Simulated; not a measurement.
# Na_Zn in ZnO (P6_3mc), charge +1

How does the lattice of ZnO (P6_3mc) respond to Na_Zn at charge +1, and which states lie at the filling edge? The model is a cell of 72 host atoms with 1 Zn taken out and 1 Na put in.

Main program and level: unnamed code; plane-wave PAW DFT, r2SCAN; relaxation and single points of a defect supercell at fixed charge in a uniform background.

### 1. The starting structure

The cell holds 72 atoms: 35 Zn, 36 O and 1 Na. Cell: a = 9.705 Å, b = 9.705 Å, c = 10.424 Å, α = 90.0°, β = 90.0°, γ = 120.0°. It derives from ZnO (space group P6_3mc). Nearest the centre at fractional (0.444, 0.556, 0.500): Na38 at 0.00 Å, O11 at 1.97 Å, O43 at 1.97 Å, O35 at 1.97 Å, O40 at 1.98 Å, Zn9 at 3.21 Å, Zn41 at 3.21 Å, Zn13 at 3.21 Å. The cell carries charge +1.

Known beforehand: the electronic dielectric constant, (5.30, 5.30, 5.34), and the static one, (10.07, 10.07, 10.93), from a response run on this crystal (DFPT, PBEsol) at that run's own cell.

The cell's shortest repeat is 9.7 Å.

Spin is on, and the cell's moment is fixed at 2 μB.

### 2. Geometry, r2SCAN

Each atom starts 0.05 Å or so off its site in a random direction: a symmetric start keeps its symmetry, and would miss off-centre moves and Jahn–Teller distortions. Forces are taken at one point at (¼, ¼, ¼). The cell holds 1 electron fewer than the neutral one, with a uniform background that keeps it neutral on the whole. The moment is locked at 2 μB to get this spin state; other moments, where tried, are runs of their own.

qp1_M2.relax/input.yaml

```yaml
crystal:
  lattice:
    - [9.70468648, 0.0, 0.0]
    - [-4.85234324, 8.40450503, 0.0]
    - [0.0, 0.0, 10.424417]
  atoms:
    - { symbol: Zn, position: [0.22222222, 0.11111111, 0.25020876] }
    - { symbol: Zn, position: [0.11111111, 0.22222222, 0.00020876] }
    - { symbol: O, position: [0.22222222, 0.11111111, 0.43994624] }
    - { symbol: O, position: [0.11111111, 0.22222222, 0.18994624] }
    - { symbol: Zn, position: [0.22222222, 0.11111111, 0.75020876] }
    - { symbol: Zn, position: [0.11111111, 0.22222222, 0.50020876] }
    - { symbol: O, position: [0.22222222, 0.11111111, 0.93994624] }
    - { symbol: O, position: [0.11111111, 0.22222222, 0.68994624] }
    - { symbol: Zn, position: [0.22222222, 0.44444444, 0.25020876] }
    - { symbol: Zn, position: [0.11111111, 0.55555556, 0.00020876] }
    - { symbol: O, position: [0.22222222, 0.44444444, 0.43994624] }
    - { symbol: O, position: [0.11111111, 0.55555556, 0.18994624] }
    - { symbol: Zn, position: [0.22222222, 0.44444444, 0.75020876] }
    - { symbol: Zn, position: [0.11111111, 0.55555556, 0.50020876] }
    - { symbol: O, position: [0.22222222, 0.44444444, 0.93994624] }
    - { symbol: O, position: [0.11111111, 0.55555556, 0.68994624] }
    - { symbol: Zn, position: [0.22222222, 0.77777778, 0.25020876] }
    - { symbol: Zn, position: [0.11111111, 0.88888889, 0.00020876] }
    - { symbol: O, position: [0.22222222, 0.77777778, 0.43994624] }
    - { symbol: O, position: [0.11111111, 0.88888889, 0.18994624] }
    - { symbol: Zn, position: [0.22222222, 0.77777778, 0.75020876] }
    - { symbol: Zn, position: [0.11111111, 0.88888889, 0.50020876] }
    - { symbol: O, position: [0.22222222, 0.77777778, 0.93994624] }
    - { symbol: O, position: [0.11111111, 0.88888889, 0.68994624] }
    - { symbol: Zn, position: [0.55555556, 0.11111111, 0.25020876] }
    - { symbol: Zn, position: [0.44444444, 0.22222222, 0.00020876] }
    - { symbol: O, position: [0.55555556, 0.11111111, 0.43994624] }
    - { symbol: O, position: [0.44444444, 0.22222222, 0.18994624] }
    - { symbol: Zn, position: [0.55555556, 0.11111111, 0.75020876] }
    - { symbol: Zn, position: [0.44444444, 0.22222222, 0.50020876] }
    - { symbol: O, position: [0.55555556, 0.11111111, 0.93994624] }
    - { symbol: O, position: [0.44444444, 0.22222222, 0.68994624] }
    - { symbol: Zn, position: [0.55555556, 0.44444444, 0.25020876] }
    - { symbol: Zn, position: [0.44444444, 0.55555556, 0.00020876] }
    - { symbol: O, position: [0.55555556, 0.44444444, 0.43994624] }
    - { symbol: O, position: [0.44444444, 0.55555556, 0.18994624] }
    - { symbol: Zn, position: [0.55555556, 0.44444444, 0.75020876] }
    - { symbol: Na, position: [0.44444444, 0.55555556, 0.50020876] }
    - { symbol: O, position: [0.55555556, 0.44444444, 0.93994624] }
    - { symbol: O, position: [0.44444444, 0.55555556, 0.68994624] }
    - { symbol: Zn, position: [0.55555556, 0.77777778, 0.25020876] }
    - { symbol: Zn, position: [0.44444444, 0.88888889, 0.00020876] }
    - { symbol: O, position: [0.55555556, 0.77777778, 0.43994624] }
    - { symbol: O, position: [0.44444444, 0.88888889, 0.18994624] }
    - { symbol: Zn, position: [0.55555556, 0.77777778, 0.75020876] }
    - { symbol: Zn, position: [0.44444444, 0.88888889, 0.50020876] }
    - { symbol: O, position: [0.55555556, 0.77777778, 0.93994624] }
    - { symbol: O, position: [0.44444444, 0.88888889, 0.68994624] }
    - { symbol: Zn, position: [0.88888889, 0.11111111, 0.25020876] }
    - { symbol: Zn, position: [0.77777778, 0.22222222, 0.00020876] }
    - { symbol: O, position: [0.88888889, 0.11111111, 0.43994624] }
    - { symbol: O, position: [0.77777778, 0.22222222, 0.18994624] }
    - { symbol: Zn, position: [0.88888889, 0.11111111, 0.75020876] }
    - { symbol: Zn, position: [0.77777778, 0.22222222, 0.50020876] }
    - { symbol: O, position: [0.88888889, 0.11111111, 0.93994624] }
    - { symbol: O, position: [0.77777778, 0.22222222, 0.68994624] }
    - { symbol: Zn, position: [0.88888889, 0.44444444, 0.25020876] }
    - { symbol: Zn, position: [0.77777778, 0.55555556, 0.00020876] }
    - { symbol: O, position: [0.88888889, 0.44444444, 0.43994624] }
    - { symbol: O, position: [0.77777778, 0.55555556, 0.18994624] }
    - { symbol: Zn, position: [0.88888889, 0.44444444, 0.75020876] }
    - { symbol: Zn, position: [0.77777778, 0.55555556, 0.50020876] }
    - { symbol: O, position: [0.88888889, 0.44444444, 0.93994624] }
    - { symbol: O, position: [0.77777778, 0.55555556, 0.68994624] }
    - { symbol: Zn, position: [0.88888889, 0.77777778, 0.25020876] }
    - { symbol: Zn, position: [0.77777778, 0.88888889, 0.00020876] }
    - { symbol: O, position: [0.88888889, 0.77777778, 0.43994624] }
    - { symbol: O, position: [0.77777778, 0.88888889, 0.18994624] }
    - { symbol: Zn, position: [0.88888889, 0.77777778, 0.75020876] }
    - { symbol: Zn, position: [0.77777778, 0.88888889, 0.50020876] }
    - { symbol: O, position: [0.88888889, 0.77777778, 0.93994624] }
    - { symbol: O, position: [0.77777778, 0.88888889, 0.68994624] }
  host:
    repeats: [3, 3, 2]
    atoms:
      - { symbol: Zn, position: [0.66666667, 0.33333333, 0.50041752] }
      - { symbol: Zn, position: [0.33333333, 0.66666667, 0.00041752] }
      - { symbol: O, position: [0.66666667, 0.33333333, 0.87989248] }
      - { symbol: O, position: [0.33333333, 0.66666667, 0.37989248] }
total_charge: 1
basis:
  ecutwfc: 500
  xc_grid: 2
hamiltonian:
  xc: r2scan
  pseudopotentials: { kind: paw, paw: { folder: soft_1 } }
kpoints:
  mp_grid: { grid: [1, 1, 1], shift: [0.25, 0.25, 0.25] }
magnetization:
  spin_polarized: true
  initial_magnetization: 2
  spin_locking: { lock_magnetization: hard }
scf:
  occupations: { method: fixed }
  max_iter: 100
output:
  forces: true
  charged_corrections:
    epsilon: [5.3, 5.3, 5.34]
    static_epsilon: [10.07, 10.07, 10.93]
    defect_position: [0.444444, 0.555556, 0.500209]
relax:
  f_tol: 0.02
  max_steps: 80
  random_displacement: { amplitude: 0.05, seed: 7922 }
checkpoint:
  write: "../qp1_M2.relax.run"
  compress: false
  write_wavefunctions: true
  write_every: 100000
```

Command:

```console
$ dft run input.yaml --threads 8 --pin off --max-ram 15073MiB --backend cpu --events-out ev --progress --plain --runs-dir out
```

Numbers of over 12 decimals in the logs are rounded to 6 here.

The program printed:

```text
[... repeated set-up lines and file paths are left out, and long positions are rounded to six places ...]
Warning: This run holds its total moment fixed (magnetization.spin_locking.lock_magnetization: hard) and mixes its density by anderson or broyden (scf.mixing.algorithm, typed or taken by auto). [...]
Engine: dft, aarch64-unknown-linux-gnu
Pseudopotentials: kind: paw
Pseudopotential: Zn, paw, valence charge 12, recommended cutoff 500 eV (meta_gga), soft_1/Zn.paw
Pseudopotential: O, paw, valence charge 6, recommended cutoff 500 eV (meta_gga), soft_1/O.paw
Pseudopotential: Na, paw, valence charge 9, recommended cutoff 500 eV (meta_gga), soft_1/Na.paw
Functional definition: r2SCAN
  parameter k0 = 0.174
  parameter k1 = 0.065
  parameter a1 = 4.9479
  exchange = r2scan_x(k0 = k0, k1 = k1, a1 = a1)
  correlation = r2scan_c
Crystal: 72 atoms, lattice volume = 850.248 Å³
Basis set: ecut = 500 eV, 21561 PW (Γ), exchange–correlation on 144×144×160 points (8 copies of the dense FFT grid, shifted against one another)
Bands: 395, of which v1, the nominal top of the filled ones, is band 322 counted from 1 (321 counted from 0)
Symmetry: 1 space group operations
k-points: 1
Non-local potential: Zn, projectors of the file, l = 0: 2, l = 1: 2, l = 2: 3, l = 3: 1
Non-local potential: O, projectors of the file, l = 0: 2, l = 1: 2, l = 2: 1
Non-local potential: Na, projectors of the file, l = 0: 3, l = 1: 2, l = 2: 1
PAW form: soft (Blöchl's): semilocal exchange-correlation on the pseudo side does not see the compensation charge
PAW frozen core: Zn, regenerated for the run's functional (the file was generated under x = pbe(κ = 0.804, μ = 0.219515), c = pbe(β = 0.066725))
PAW frozen core: O, regenerated for the run's functional (the file was generated under x = pbe(κ = 0.804, μ = 0.219515), c = pbe(β = 0.066725))
PAW frozen core: Na, regenerated for the run's functional (the file was generated under x = pbe(κ = 0.804, μ = 0.219515), c = pbe(β = 0.066725))
PAW one-centre angular grid: Zn, 590 points (default); XC on 160 Gauss nodes
PAW one-centre angular grid: O, 302 points (default); XC on 160 Gauss nodes
PAW one-centre angular grid: Na, 302 points (default); XC on 317 of its mesh's 2451 points in the sphere
Initial density: superposition of atomic densities (chi_scale 0.1, normalization cell, long waves kept (reshape's long-wave potential 0.04 eV rms))
Starting moments: Σ|m| = 2 μB on 72 of 72 sites
Initial wavefunctions: pseudopotential atomic-orbital guess
Functional: x = r2scan, c = r2scan; τ floored in thin density (d = 2e-4 eV/Å³)
SCF iter   1: F=—  HF=-138405.415459 eV  |F-HF|=—  |Δ(HF+E_count)|=         —  Δρ=6.68e-2 (↑6.36e-2 ↓6.68e-2)  dr2=7.98e1  dr2_τ=3.94e-1  dr2_m=7.06e-2  M=2.000 μB ∫|m|=2.079 μB  β_m=1.20  ethr=3.10e-3  ⟨swp⟩=5.0  Hψ=2872  notcnv=0  defer=138
preconditioner: auto → Resta (q_TF=auto, 2.605 Å⁻¹)  ε∞=5.6  [insulator: Δε(μ)=0.132 eV  Ē_g=15.022 eV  n_scr=242 (ndim 8)  ℏωp=32.3 eV  f_vac=0.000  ε∞_Penn≈5.6]
spin=Collinear: Resta preconditioning applied to the charge; magnetization (m = ρ↑ − ρ↓) channel mixes plain (no charge-response kernel on spin).
SCF iter   2: F=—  HF=-138387.293948 eV  |F-HF|=—  |Δ(HF+E_count)|=    1.81e1  Δρ=3.49e-2 (↑3.49e-2 ↓3.35e-2)  dr2=2.54e1  dr2_τ=1.01e-1  dr2_m=2.10e-2  M=2.000 μB ∫|m|=2.323 μB  β_m=1.20  ethr=3.10e-3  ⟨swp⟩=2.0  Hψ=1510  notcnv=0  defer=140  κ⁻¹=1.0e0(r=1)
SCF iter   3: F=—  HF=-138383.843298 eV  |F-HF|=—  |Δ(HF+E_count)|=    3.45e0  Δρ=1.05e-2 (↑9.46e-3 ↓1.05e-2)  dr2=3.48e0  dr2_τ=1.95e-2  dr2_m=2.11e-2  M=2.000 μB ∫|m|=2.436 μB  β_m=1.20  ethr=3.10e-3  ⟨swp⟩=2.0  Hψ=1510  notcnv=0  defer=140  κ⁻¹=2.1e-2(r=2)
SCF iter   4: F=—  HF=-138383.269380 eV  |F-HF|=—  |Δ(HF+E_count)|=   5.74e-1  Δρ=6.28e-3 (↑5.24e-3 ↓6.28e-3)  dr2=9.35e-1  dr2_τ=1.56e-2  dr2_m=4.67e-2  M=2.000 μB ∫|m|=2.398 μB  β_m=1.20  ethr=5.40e-4  ⟨swp⟩=2.0  Hψ=1305  notcnv=0  defer=141  κ⁻¹=1.7e-2(r=3)
SCF iter   5: F=—  HF=-138383.525152 eV  |F-HF|=—  |Δ(HF+E_count)|=   2.56e-1  Δρ=4.43e-3 (↑4.03e-3 ↓4.43e-3)  dr2=3.96e-1  dr2_τ=3.73e-3  dr2_m=2.39e-3  M=2.000 μB ∫|m|=2.414 μB  β_m=1.20  ethr=1.45e-4  ⟨swp⟩=2.0  Hψ=1303  notcnv=0  defer=142  κ⁻¹=3.4e-3(r=4)
SCF iter   6: F=—  HF=-138383.742628 eV  |F-HF|=—  |Δ(HF+E_count)|=   2.17e-1  Δρ=3.29e-3 (↑2.39e-3 ↓3.29e-3)  dr2=1.62e-1  dr2_τ=2.32e-3  dr2_m=7.91e-3  M=2.000 μB ∫|m|=2.436 μB  β_m=1.20  ethr=6.16e-5  ⟨swp⟩=2.0  Hψ=1126  notcnv=0  defer=142  κ⁻¹=1.4e-3(r=5)
SCF iter   7: F=—  HF=-138383.772132 eV  |F-HF|=—  |Δ(HF+E_count)|=   2.95e-2  Δρ=1.95e-3 (↑1.95e-3 ↓1.90e-3)  dr2=6.55e-2  dr2_τ=5.10e-4  dr2_m=2.35e-4  M=2.000 μB ∫|m|=2.434 μB  β_m=1.20  ethr=2.51e-5  ⟨swp⟩=2.0  Hψ=1231  notcnv=0  defer=142  κ⁻¹=6.6e-4(r=6)
SCF iter   8: F=—  HF=-138383.744099 eV  |F-HF|=—  |Δ(HF+E_count)|=   2.80e-2  Δρ=5.83e-4 (↑5.03e-4 ↓5.83e-4)  dr2=6.16e-3  dr2_τ=9.53e-5  dr2_m=2.21e-4  M=2.000 μB ∫|m|=2.431 μB  β_m=1.20  ethr=1.02e-5  ⟨swp⟩=2.5  Hψ=1307  notcnv=0  defer=142  κ⁻¹=7.7e-5(r=7)
SCF iter   9: F=—  HF=-138383.745234 eV  |F-HF|=—  |Δ(HF+E_count)|=   1.13e-3  Δρ=4.13e-4 (↑3.87e-4 ↓4.13e-4)  dr2=2.01e-3  dr2_τ=2.86e-5  dr2_m=2.94e-5  M=2.000 μB ∫|m|=2.430 μB  β_m=1.20  ethr=9.57e-7  ⟨swp⟩=2.0  Hψ=1461  notcnv=0  defer=142  κ⁻¹=2.4e-5(r=8)
[...]
relax step   6: F+E_penalty+E_count = -138385.80807533 eV  Δ(F+E_penalty+E_count) = -3.416e-4 eV  max|allowed force component| = 1.134e-2 eV/Å  Δτ_max = 0.0042 Å  (9 SCF iters, accepted)
NSCF: frozen V_eff on 1 k-points
the band table was solved once a step of the walk had ended and its energy, with any forces and stress, was formed, with the checks that follow a solve (3075 applications of the Hamiltonian). They found nothing against the state; [...]
iter 1 solved again at ethr=4.64e-12 eV; its pass at ethr=3.10e-3 eV (dr2=2.99e-8 eV) is discarded
SCF iter   1: F=—  HF=-138385.808075 eV  |F-HF|=—  |Δ(HF+E_count)|=         —  Δρ=1.29e-6 (↑1.05e-6 ↓1.29e-6)  dr2=3.01e-8  dr2_τ=2.33e-10  dr2_m=5.28e-10  M=2.000 μB ∫|m|=2.422 μB  β_m=1.20  ethr=4.64e-12  ⟨swp⟩=2.0  Hψ=2811  notcnv=0
SCF iter   2: F=-138385.808075 eV  HF=-138385.808075 eV  |F-HF|=1.16e-8  |Δ(HF+E_count)|=   1.49e-8  Δρ=8.88e-7 (↑8.88e-7 ↓8.64e-7)  dr2=1.80e-8  dr2_τ=1.07e-10  dr2_m=1.72e-11  M=2.000 μB ∫|m|=2.422 μB  ethr=4.64e-12  ⟨swp⟩=2.0  Hψ=1442  notcnv=0
SCF 7 converged in 2 iterations: F = -138385.808075 eV  dr2 = 1.80e-8
NSCF: frozen V_eff on 1 k-points
the band table was solved once a step of the walk had ended and its energy, with any forces and stress, was formed, with the checks that follow a solve (2230 applications of the Hamiltonian). They found nothing against the state; [...]
SCF converged after 2 iterations
Stability not checked: this state was not tested for a lower state beside it, because the mixer in use, unlike msr1, does not test its closes by its own steps (another_mixer; see scf.mixing.algorithm and scf.lower_state_search)
Magnetization: 2.0000 μB (323.0000 up, 321.0000 down)
Absolute magnetization: 2.4321 μB (∫|ρ↑−ρ↓|, with the PAW one-centre terms)
Spin contamination: 0.0028 ħ² per cell (⟨S²⟩ above its minimum at these occupations)
Per-site moments (μB) at R_I (Å): [(0.010592, 0.810180), (0.010418, 0.809574), (0.040603, 0.811239), [... 69 left out ...]
Free energy (F): -138385.808075 eV
Harris-Foulkes:  -138385.808075 eV  (|F-HF|=1.16e-8)
Internal energy: -138385.808075 eV  (E = F + TS)
E sigma→0 (E₀):  -138385.808075 eV
Fermi energy:    6.519545 (↑ 6.519545, ↓ 6.489521) eV
--- Per-component energies (eV) ---
  E_band       = 558.226662
  E_kinetic    = 11290.829696
  E_local      = -79697.496004  (includes V_loc(G=0)·N_el)
  E_nonlocal   = 31236.760124
  E_hartree    = 29992.201502
  E_xc         = -5003.368587
  E_vxc        = -5478.498785  (∫ρ·V_xc dr)
  E_paw        = -73364.332549  (= ΣΔE_a)
  E_vpaw       = -17103.000092  (= ΣTr[D̂ρ^β])
  E_aug_tail   = 0.011628  (compensation charges beyond the density's cutoff)
  E_vtau       = 325.216289  (kinetic-family band-sum trace: ∫τ·v_τ [+ j·A + Jᵃ·Aᵃ] dr)
  E_ewald      = -52832.846147
  E_core_change = -7.567738  (= ΣΔE_core)
  E_smearing   = -0.000000  (= −TS)
  E_closure    = -0.000000  (closes the sum)
  E_deformation_potential = 14.121892  (in the stress; not in F)
  Σ components = -138385.808075   (vs F -138385.808075, Δ=0.00e0)
--- Forces (eV/Å), atoms counted from 1 ---
  atom   1  Zn     0.00107848    -0.00583376    -0.00080774
  atom   2  Zn     0.00060169    -0.00103933    -0.00494982
  [... 6 atoms left out ...]
  atom   9  Zn    -0.01132689    -0.00176506     0.00473490
  [... 1 atom left out ...]
  atom  11  O      0.00578325    -0.00172437    -0.00956674
  [... 1 atom left out ...]
  atom  13  Zn    -0.00753814    -0.00709069    -0.00391414
  [... 19 atoms left out ...]
  atom  33  Zn     0.01057384    -0.00384938     0.00346594
  [... 1 atom left out ...]
  atom  35  O     -0.00368002     0.00027777    -0.00708646
  [... 2 atoms left out ...]
  atom  38  Na    -0.00073172     0.00076526     0.00434455
  [... 1 atom left out ...]
  atom  40  O      0.00207111     0.00541324    -0.00603391
  atom  41  Zn    -0.00111665     0.01038655     0.00536621
  [... 1 atom left out ...]
  atom  43  O      0.00031206    -0.00339972    -0.00504982
  [... 1 atom left out ...]
  atom  45  Zn    -0.00089725     0.00316699    -0.00284078
  [... 27 atoms left out ...]
  max |Σ_I F_I| component: 1.39e-2 eV/Å
--- Charged-cell corrections in eV (Makov–Payne, q = +1.000 e, ε = [10.070, 10.070, 10.930]) ---
  F (periodic)     = -138385.808075  (uncorrected; the corrections below are reported, never added to it)
  E_corr1          = +0.209311  (monopole, q²α_M/2ε̄L, of the cell on which ε is isotropic)
  F Makov-Payne    = -138385.598764  (F + E_corr1; no measured alignment; for a localised charge, not one spread in a band: unchecked)
  no potential alignment in this run, which stands beside a crystal: run the host's input off dft write-host-input, and read the two finished runs by dft place-levels (neither reads a slab, a wire or a sheet, whose cell leaves a vacuum)
--- Band table (eV) ---
  k-point 0 ↑: bands = ["-44.1792", "-14.6994", "-14.6960", "-14.6879", [... 387 left out ...] "17.6873", "17.6988", "17.7997", "17.8678"]
  k-point 0 ↓: bands = ["-44.1779", "-14.6938", "-14.6912", "-14.6839", [... 387 left out ...] "17.6904", "17.7032", "17.8085", "17.8768"]
--- Relaxed structure (6 steps of the walk, 6 accepted, 0 SCFs on fresh bases) ---
  F+E_penalty+E_count = -138385.80807533 eV   max|allowed force component| = 1.134e-2 eV/Å
  atoms:
    - { symbol: Zn, position: [0.222099, 0.110859, 0.250906] }
    - { symbol: Zn, position: [0.109987, 0.220549, 2.2072012675229672e-5] }
    [... 6 atoms left out ...]
    - { symbol: Zn, position: [0.220102, 0.442881, 0.249180] }
    [... 1 atom left out ...]
    - { symbol: O, position: [0.198350, 0.432394, 0.432798] }
    [... 1 atom left out ...]
    - { symbol: Zn, position: [0.222222, 0.443761, 0.752540] }
    [... 19 atoms left out ...]
    - { symbol: Zn, position: [0.556099, 0.442925, 0.249084] }
    [... 1 atom left out ...]
    - { symbol: O, position: [0.566805, 0.431957, 0.432897] }
    [... 2 atoms left out ...]
    - { symbol: Na, position: [0.443622, 0.554379, 0.500003] }
    [... 1 atom left out ...]
    - { symbol: O, position: [0.444390, 0.554601, 0.710798] }
    - { symbol: Zn, position: [0.555971, 0.778402, 0.248916] }
    [... 1 atom left out ...]
    - { symbol: O, position: [0.566088, 0.799503, 0.432620] }
    [... 1 atom left out ...]
    - { symbol: Zn, position: [0.555752, 0.777041, 0.753013] }
    [... 27 atoms left out ...]
```

Elapsed: 5.8 min, on 8 threads of Arm Neoverse V1, shared host; peak memory 5.1 GiB.

Relaxation path:

```
step  energy less that of the first step (eV)  largest force component (eV/Å)
   1                                   0.0000                          2.3363
   2                                  -1.1731                          1.3639
   3                                  -2.0433                          0.2339
   4                                  -2.0528                          0.0396
   5                                  -2.0533                          0.0312
   6                                  -2.0537                          0.0113
```

The atoms that moved most (Å, from the sites as typed, ahead of the random displacement, the mean shift of all atoms taken out):

```
atom      dx      dy      dz  length
 O40   0.003  -0.003   0.215   0.215
 O11  -0.174  -0.096  -0.077   0.213
 O35   0.169  -0.100  -0.076   0.211
 O43  -0.004   0.188  -0.079   0.204
 O47  -0.004   0.018   0.035   0.039
 O15  -0.018  -0.005   0.031   0.036
 O39   0.010  -0.006   0.032   0.034
Zn45   0.005  -0.001   0.026   0.027
```

The largest force component ends at 0.0113 eV/Å, within the tolerance of 0.02 eV/Å. The energy fell by 2.05 eV, counted from the randomly displaced start.

Neighbours of Na38 at the end:

```
atom  distance (Å)
 O43         2.177
 O11         2.177
 O35         2.180
 O40         2.197
 Zn9         3.220
Zn33         3.222
Zn13         3.224
Zn41         3.224
 O36         3.228
 Zn6         3.230
Zn37         3.232
Zn14         3.232
Zn45         3.234
Zn46         3.236
Zn30         3.239
Zn70         3.240
```

(Part 1 of 2 ends here.)

[Logs are printed without paths, hosts, clocks, repeated set-up lines and the standing remarks that a program may print on its own settings, such as how far it seeks lower states.]

[Hosts, paths, dates, database ids (printed as entryN), source tags and the programs' standing remarks are cut or masked in the printed files.]

[A defect's name tells the site on which it was built; relaxed atoms can leave that site.]

[For some hosts the program warned that the k-mesh of the response run may be too coarse for force constants and the static dielectric constant; such warnings are not shown here.]
